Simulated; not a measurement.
# Bands by layer and vacuum level of the (100) face of CsCl-type ScCd (slab Sc3Cd2), part 2 of 4

Aim: the bands that angle-resolved photoemission would see on the (100) face of CsCl-type ScCd (slab Sc3Cd2), and the vacuum level.

DFT, PBEsol, plane-wave PAW, default files, scalar-relativistic (the session's first sound run).

So far. Step 2 (The crystal that the slab is cut from): At -2.5 GPa the cell is away from the equilibrium volume of this level: left free, it would shrink.

## (4) Bands by layer (continued)

A(k,E), middle over k along the path and E. Zero: Fermi level.

Ten even steps from '_' (0.00 eV⁻¹) to '@' (2.17 eV⁻¹), each cell a mean:
```
------::..::==++**++==::::::--++##%%%%**++==----==----------
______..::--====----==++****++==----======++++====--..______
::::::......::--++**##########**++====++****##%%++--::::::::
__________..::**%%############**====------==--::--::________
______..::##%%--..____________..::..____::::::::::::--..____
..::--##%%==......______________::::__..________..::==++::..
%%@@@@##==::______................----..____________..--%%%%
++--..____..::____________________..::..________..::--++==++
....__________::__________________::::..............::......
__....__________::______________::____..________..::__....__
--::..____________::..______..::______....__..::::......::--
..::::..____________..::::::..__________::==--::::....--::..
____..::..____________________________..::::::..::--::______
______......__________________________..::------::__________
________::....______________________......__________________
__________::__....______________....__::____________________
____________::____....________..____::______________________
____________..::______......______::..______________________
______________..::______________::..________________________
________________..--::______::--..__________________________
____________________::------::______________________________
____________________________________________________________
```
Columns: k along the path (Å⁻¹) from 0 to 3.04; rows upwards: E (eV) from -7.7 to 1.29.

Peaks of A(k,E) at the labelled points: for each region the eleven nearest the zero at most, each over 6 % of that point's highest, and the highest may be left out; weight and spread sum the levels within three half widths or 0.3 eV, so near peaks share levels. Peaks of the spectral function, the first 40 of 64 rows:

| point | weight on | E (eV) | A (1/eV) | weight near the peak | rms spread of levels (eV) |
| --- | --- | --- | --- | --- | --- |
| M | total | -3.08 | 3.288 | 1 | 0 |
| M | total | -2.12 | 3.647 | 1 | 0 |
| M | total | -1.64 | 7.32 | 2 | 0 |
| M | total | -1.32 | 8.725 | 3 | 0.047 |
| M | total | 0.2 | 3.407 | 1 | 0 |
| M | total | 1.24 | 9.582 | 5 | 0.106 |
| M | top | -3.08 | 0.79 | 0.235 | 0 |
| M | top | -2.12 | 1.673 | 0.478 | 0 |
| M | top | -1.64 | 2.337 | 0.622 | 0 |
| M | top | -1.32 | 3.104 | 1.069 | 0.047 |
| M | top | 0.2 | 1.154 | 0.333 | 0 |
| M | top | 1.24 | 4.194 | 2.245 | 0.109 |
| M | middle | -3.08 | 1.706 | 0.529 | 0 |
| M | middle | -1.64 | 2.643 | 0.755 | 0 |
| M | middle | -1.32 | 2.512 | 0.862 | 0.048 |
| M | middle | 0.2 | 1.097 | 0.333 | 0 |
| M | middle | 1.24 | 1.192 | 0.509 | 0.084 |
| Γ | total | -7.1 | 3.21 | 1 | 0 |
| Γ | total | -5.8 | 3.21 | 1 | 0 |
| Γ | total | -3.4 | 3.221 | 1 | 0 |
| Γ | total | -1.44 | 3.302 | 1 | 0 |
| Γ | total | 0.04 | 13.24 | 6 | 0.081 |
| Γ | total | 0.84 | 6.955 | 2 | 0 |
| Γ | total | 1.32 | 6.748 | 2 | 0 |
| Γ | top | -7.1 | 0.847 | 0.263 | 0 |
| Γ | top | -5.8 | 1.355 | 0.423 | 0 |
| Γ | top | -3.4 | 1.1 | 0.341 | 0 |
| Γ | top | -1.44 | 1.319 | 0.4 | 0 |
| Γ | top | 0.02 | 5.467 | 2.24 | 0.071 |
| Γ | top | 0.84 | 2.182 | 0.608 | 0 |
| Γ | top | 1.32 | 3.206 | 0.969 | 0 |
| Γ | middle | -7.1 | 1.514 | 0.474 | 0 |
| Γ | middle | -5.8 | 0.498 | 0.153 | 0 |
| Γ | middle | -3.4 | 1.019 | 0.318 | 0 |
| Γ | middle | -1.44 | 0.657 | 0.197 | 0 |
| Γ | middle | 0.14 | 3.587 | 1.49 | 0.096 |
| Γ | middle | 0.84 | 2.587 | 0.783 | 0 |
| Γ | middle | 1.32 | 0.335 | 0.062 | 0 |
| X | total | -4.24 | 3.341 | 1 | 0 |
| X | total | -3.64 | 3.747 | 2 | 0.124 |

The DOS has structure finer than the step of the table below, so its rows give means over 1 eV, whole bins alone (the curve runs from -30.0 to 1.02 eV). Peaks (eV: height): total -28.9: 32.0, -28.4: 19.4, -8.7: 44.8, 0.3: 11.0; Cd 4d -8.7: 44.0; Sc 3d -1.2: 3.34, 0.3: 9.44; Sc 4s -2.7: 0.654, -2.1: 0.917, -1.7: 0.961, -1.2: 1.40; Cd 5s -5.4: 0.580, -4.9: 0.913, -4.1: 1.13, -1.3: 0.373.

* holds the states left over by the projection beside any projected weight of its own, shared among the starred shells. DOS against E, zero at the Fermi level; means over each step; 7 of 8 lines; values in states/eV/cell:

| E (eV) | total | Cd 4d | Sc 3d | Sc 4s | Cd 5s | Sc 4p* | Cd 5p* |
| --- | --- | --- | --- | --- | --- | --- | --- |
| -29 | 13.5 | 0.00565 | 0.0118 | 0.0126 | 0.0226 | 0 | 1.5e-4 |
| -28 | 4.45 | 0.00229 | 0.00483 | 0.00468 | 0.00767 | 0 | 5.4e-5 |
| -27 | 0 | 0 | 0 | 0 | 0 | 0 | 0 |
| -26 | 0 | 0 | 0 | 0 | 0 | 0 | 0 |
| -25 | 0 | 0 | 0 | 0 | 0 | 0 | 0 |
| -24 | 0 | 0 | 0 | 0 | 0 | 0 | 0 |
| -23 | 0 | 0 | 0 | 0 | 0 | 0 | 0 |
| -22 | 0 | 0 | 0 | 0 | 0 | 0 | 0 |
| -21 | 0 | 0 | 0 | 0 | 0 | 0 | 0 |
| -20 | 0 | 0 | 0 | 0 | 0 | 0 | 0 |
| -19 | 0 | 0 | 0 | 0 | 0 | 0 | 0 |
| -18 | 0 | 0 | 0 | 0 | 0 | 0 | 0 |
| -17 | 0 | 0 | 0 | 0 | 0 | 0 | 0 |
| -16 | 0 | 0 | 0 | 0 | 0 | 0 | 0 |
| -15 | 0 | 0 | 0 | 0 | 0 | 0 | 0 |
| -14 | 0 | 0 | 0 | 0 | 0 | 0 | 0 |
| -13 | 0 | 0 | 0 | 0 | 0 | 0 | 0 |
| -12 | 0 | 0 | 0 | 0 | 0 | 0 | 0 |
| -11 | 0 | 0 | 0 | 0 | 0 | 0 | 0 |
| -10 | 0 | 0 | 0 | 0 | 0 | 0 | 0 |
| -9 | 15.0 | 14.7 | 0.167 | 0.0629 | 0.0300 | 0.0183 | 0.00696 |
| -8 | 4.99 | 4.93 | 0.0353 | 0.00372 | 0.0139 | 0.00418 | 0.00185 |
| -7 | 0.287 | 0.00204 | 0.00221 | 0.148 | 0.133 | 0.00224 | 5.3e-4 |
| -6 | 0.667 | 0.00989 | 0.0214 | 0.291 | 0.333 | 0.00917 | 0.00257 |
| -5 | 1.19 | 0.0230 | 0.110 | 0.382 | 0.646 | 0.0230 | 0.00833 |
| -4 | 1.30 | 0.0267 | 0.311 | 0.175 | 0.741 | 0.0328 | 0.0160 |
| -3 | 1.18 | 0.0116 | 0.389 | 0.459 | 0.253 | 0.0382 | 0.0271 |
| -2 | 1.92 | 0.0199 | 0.746 | 0.756 | 0.0941 | 0.178 | 0.121 |
| -1 | 3.90 | 0.0383 | 2.28 | 0.695 | 0.173 | 0.421 | 0.284 |
| 0 | 7.49 | 0.0661 | 6.12 | 0.366 | 0.0873 | 0.506 | 0.336 |

Simulated valence spectra by photon energy, shown to 13 eV, since a deeper line would dwarf them at some energies; the 100 % can be that line's tail at the edge; this run's widths, added to any smearing of the DOS itself: Gaussian 0.6 eV, Lorentzian 0.1 eV plus 0.03 an eV of depth. The intensity by binding energy, zero at the Fermi level; values in % of the maximum within 13 eV:

| binding energy (eV) | 21.2 eV | 150 eV | 1486.7 eV | 5950 eV |
| --- | --- | --- | --- | --- |
| -1.0 | 1.18 | 1.96 | 0.106 | 0.149 |
| -0.5 | 6.73 | 10.6 | 0.182 | 0.285 |
| 0.0 | 48.4 | 75.0 | 0.707 | 1.25 |
| 0.5 | 60.4 | 93.9 | 0.987 | 2.01 |
| 1.0 | 55.3 | 87.5 | 1.34 | 3.71 |
| 1.5 | 39.9 | 63.8 | 1.28 | 3.82 |
| 2.0 | 19.1 | 31.5 | 0.972 | 2.96 |
| 2.5 | 11.7 | 20.0 | 0.861 | 2.84 |
| 3.0 | 9.88 | 17.3 | 0.879 | 3.17 |
| 3.5 | 10.2 | 18.4 | 1.16 | 4.77 |
| 4.0 | 8.09 | 15.9 | 1.42 | 6.08 |
| 4.5 | 5.46 | 11.9 | 1.46 | 5.98 |
| 5.0 | 3.91 | 9.35 | 1.54 | 5.81 |
| 5.5 | 2.71 | 6.79 | 1.54 | 4.99 |
| 6.0 | 2.17 | 4.87 | 1.59 | 3.98 |
| 6.5 | 2.27 | 4.01 | 2.00 | 3.69 |
| 7.0 | 3.27 | 3.99 | 3.14 | 4.21 |
| 7.5 | 7.45 | 6.20 | 7.40 | 7.73 |
| 8.0 | 32.6 | 24.2 | 32.8 | 32.9 |
| 8.5 | 94.1 | 69.3 | 94.3 | 94.3 |
| 9.0 | 64.5 | 47.8 | 64.3 | 64.3 |
| 9.5 | 14.2 | 11.0 | 14.2 | 14.2 |
| 10.0 | 4.28 | 3.64 | 4.25 | 4.28 |
| 10.5 | 2.12 | 2.08 | 2.11 | 2.13 |
| 11.0 | 1.29 | 1.49 | 1.29 | 1.31 |
| 11.5 | - | 1.20 | 0.877 | 0.892 |
| 12.0 | - | 1.05 | 0.642 | 0.655 |
| 12.5 | - | 0.974 | 0.495 | 0.507 |

Maxima picked by a test of local sharpness, so broad peaks and shoulders can be missing; peaks within 0.45 eV of a curve's cut are left out. Valence peaks, by row:

| photon energy (eV) | binding energy (eV) | height (% of the maximum within 13 eV) | main shell | its share (%) |
| --- | --- | --- | --- | --- |
| 21.2 | 8.65 | 100 | Cd 4d | 95.73 |
| 21.2 | 3.35 | 10.35 | Sc 3d | 91.8 |
| 21.2 | 1 | 55.41 | Sc 3d | 96.3 |
| 21.2 | 0.3 | 64.47 | Sc 3d | 97.83 |
| 150 | 28.75 | 495.7 | Sc 3p | 99.91 |
| 150 | 8.65 | 73.7 | Cd 4d | 90.13 |
| 150 | 3.4 | 18.54 | Sc 3d | 77.85 |
| 150 | 1.05 | 87.75 | Sc 3d | 93.35 |
| 150 | 0.3 | 100 | Sc 3d | 97.3 |
| 1487 | 28.75 | 30.83 | Sc 3p | 99.8 |
| 1487 | 8.65 | 100 | Cd 4d | 99.87 |
| 5950 | 28.75 | 31.14 | Sc 3p | 99.47 |
| 5950 | 8.65 | 100 | Cd 4d | 99.49 |
| 5950 | 1.25 | 4.286 | Sc 4s | 47.14 |

From the Fermi level. Planar mean, electrostatic potential against z:

z (Å), planar mean, electrostatic potential (eV) and a bar from the least value:
```
      0.0       3.15 ##############################
      0.5       3.15 ##############################
      1.0       3.15 ##############################
      1.5       3.15 ##############################
      2.0       3.15 ##############################
      2.5       3.14 ##############################
      3.0       3.13 ##############################
      3.5       3.10 ##############################
      4.0       3.01 ##############################
      4.5       2.77 #############################
      5.0       2.20 ############################
      5.5       0.85 #########################
      6.0      -2.59 #################
      6.5      -8.40 ###
      7.0      -8.58 ###
      7.5      -5.31 ##########
      8.0      -5.70 #########
      8.5      -5.45 ##########
      9.0      -3.70 ##############
      9.5      -5.45 ##########
     10.0      -9.65 
     10.5      -6.04 ########
     11.0      -3.56 ##############
     11.5      -5.28 ##########
     12.0      -5.77 #########
     12.5      -5.24 ##########
     13.0      -8.10 ####
     13.5      -8.88 ##
     14.0      -3.13 ###############
     14.5       0.61 ########################
     15.0       2.11 ############################
     15.5       2.73 #############################
     16.0       2.99 ##############################
     16.5       3.09 ##############################
     17.0       3.13 ##############################
     17.5       3.14 ##############################
     18.0       3.15 ##############################
     18.5       3.15 ##############################
     19.0       3.15 ##############################
     19.5       3.15 ##############################
```

Shapes are the site's partial DOS without matrix elements, which overweights lines from ligand s bands. Table of intensity, Sc L-alpha by emission energy less the core level's binding energy, zero at the Fermi level; read off at these points:

emission energy less the core level's binding energy (eV), intensity, Sc L-alpha (% of the unpolarised maximum) and a bar:
```
    -29.0        0.3 
    -28.0        0.2 
    -27.0        0.1 
    -26.0        0.0 
    -25.0        0.0 
    -24.0        0.0 
    -23.0        0.0 
    -22.0        0.0 
    -21.0        0.0 
    -20.0        0.0 
    -19.0        0.0 
    -18.0        0.0 
    -17.0        0.0 
    -16.0        0.0 
    -15.0        0.1 
    -14.0        0.1 
    -13.0        0.1 
    -12.0        0.1 
    -11.0        0.2 
    -10.0        0.5 
     -9.0        4.5 #
     -8.0        2.0 #
     -7.0        0.7 
     -6.0        1.4 
     -5.0        4.7 #
     -4.0       12.0 ####
     -3.0       14.9 ####
     -2.0       28.7 #########
     -1.0       84.5 #########################
     -0.3       99.5 ##############################
      0.0       75.9 #######################
      1.0        2.9 #
```

Shapes are the site's partial DOS without matrix elements, which overweights lines from ligand s bands. Emission peaks, by row:

| line | energy (eV) | height (%) |
| --- | --- | --- |
| Sc L-alpha | -8.65 | 6.716 |
| Sc L-alpha | -3.35 | 15.73 |
| Sc L-alpha | -1.05 | 84.86 |
| Sc L-alpha | -0.3 | 100 |

The spectra weight each projected shell by its atomic cross section (Dirac–Hartree–Slater) and angular factor, for linear light with the analyser at 30° from the polarisation. Broadening, on top of any smearing of the DOS itself: a Gaussian of 0.6 eV and a Lorentzian of 0.1 eV plus 0.03 times the binding energy (full widths), Fermi edge at 20 K. Each atom is damped by exp[−depth/(λ cos θ)], θ = 0° from the normal, λ from the universal curve. Curves are cut 10 eV under the photon energy, above any shell that the free atom's threshold puts out of reach, or at the lower edge of the window: 11.2 eV at 21.2 eV, 30 eV at 150 eV, 30 eV at 1486.7 eV and 30 eV at 5950 eV. A star in tables and legends marks shells that hold the states left over by the projection (3.1 % of the filled ones), a stand-in for orbitals that the files don't project on. Dipole terms alone, which is rough above 3 keV; no background, satellites or final-state effects.

How the area divides among the shells (%):

| shell | 21.2 eV | 150 eV | 1486.7 eV | 5950 eV |
| --- | --- | --- | --- | --- |
| Sc 4s | 1.5 | 1.2 | 1.0 | 3.6 |
| Sc 3p | 0.0 | 73.1 | 30.7 | 27.7 |
| Sc 3d | 54.2 | 18.1 | 0.4 | 0.1 |
| Cd 5s | 0.1 | 0.9 | 1.5 | 8.8 |
| Cd 4d | 43.6 | 6.6 | 66.3 | 59.3 |

Cross sections used, in Mb an electron:

| shell | 21.2 eV | 150 eV | 1486.7 eV | 5950 eV |
| --- | --- | --- | --- | --- |
| Sc 4s | 0.085 | 0.012 | 2.0e-4 | 8.6e-6 |
| Sc 3p | - | 0.17 | 0.0015 | 2.0e-5 |
| Sc 3d | 3.1 | 0.12 | 5.7e-5 | 1.7e-7 |
| Cd 5s | 0.0084 | 0.012 | 3.6e-4 | 2.6e-5 |
| Cd 4d | 0.96 | 0.037 | 0.0026 | 3.2e-5 |

Regions along c: top from 11.3 to 17.3 Å, middle from 8.7 to 11.3 Å.

States with weight above 0.08 nearest the zero at M of the zone, within the window kept, -7.1 to 1.3 eV (levels that the program groups as degenerate share a row):

| E (eV) | weight, total | weight, top | weight, middle |
| --- | --- | --- | --- |
| -3.08 | 1.00 | 0.23 | 0.53 |
| -2.12 | 1.00 | 0.48 | 0.04 |
| -1.64 | 2.00 | 0.62 | 0.76 |
| -1.33 | 2.00 | 0.72 | 0.55 |
| -1.23 | 1.00 | 0.34 | 0.31 |
| 0.20 | 1.00 | 0.33 | 0.33 |
| 1.09 | 1.00 | 0.48 | 0.04 |
| 1.23 | 2.00 | 0.85 | 0.30 |

States with weight above 0.08 nearest the zero at Γ of the zone, within the window kept, -7.1 to 1.3 eV (levels that the program groups as degenerate share a row):

| E (eV) | weight, total | weight, top | weight, middle |
| --- | --- | --- | --- |
| -5.79 | 1.00 | 0.42 | 0.15 |
| -3.40 | 1.00 | 0.34 | 0.32 |
| -1.44 | 1.00 | 0.40 | 0.20 |
| -0.07 | 1.00 | 0.32 | 0.35 |
| 0.01 | 1.00 | 0.49 | 0.01 |
| 0.01 | 1.00 | 0.50 | 0.00 |
| 0.06 | 1.00 | 0.41 | 0.16 |
| 0.15 | 1.00 | 0.48 | 0.02 |
| 0.16 | 1.00 | 0.03 | 0.95 |
| 0.84 | 2.00 | 0.61 | 0.78 |

States with weight above 0.08 nearest the zero at X of the zone, within the window kept, -7.1 to 1.3 eV (levels that the program groups as degenerate share a row):

| E (eV) | weight, total | weight, top | weight, middle |
| --- | --- | --- | --- |
| -2.25 | 1.00 | 0.42 | 0.15 |
| -0.43 | 1.00 | 0.38 | 0.25 |
| -0.07 | 1.00 | 0.45 | 0.10 |
| -0.06 | 1.00 | 0.46 | 0.07 |
| 0.15 | 1.00 | 0.14 | 0.72 |
| 0.35 | 1.00 | 0.42 | 0.16 |
| 0.36 | 1.00 | 0.47 | 0.05 |
| 0.90 | 1.00 | 0.29 | 0.42 |
| 0.96 | 1.00 | 0.24 | 0.52 |
| 1.26 | 1.00 | 0.49 | 0.01 |

The largest force component on a free atom is 0.010 eV/Å, so the atoms are at rest for these settings too. At the Fermi level the DOS is 8.56 states/eV a cell, and on the broadened curves Sc 3d holds 85 % of the total there.

Run time: 8.9 s on 4 threads of Arm Neoverse V2, shared host (SCF, states at listed k-points, fields at the nuclei and DOS, PBEsol, Sc3Cd2, 5 atoms, k-mesh 10×10×1, cutoff 420 eV).

(Part 2 of 4 ends here.)

[Logs are printed without paths, hosts, clocks, repeated set-up lines and the standing remarks that a program may print on its own settings, such as how far it seeks lower states.]

[Hosts, paths, dates, database ids (printed as entryN), source tags and the programs' standing remarks are cut or masked in the printed files.]

[Maps of the electrostatic potential energy from the program leave out the sawtooth potential of an applied field or a dipole correction, so their vacuum need not be flat; work functions include it.]
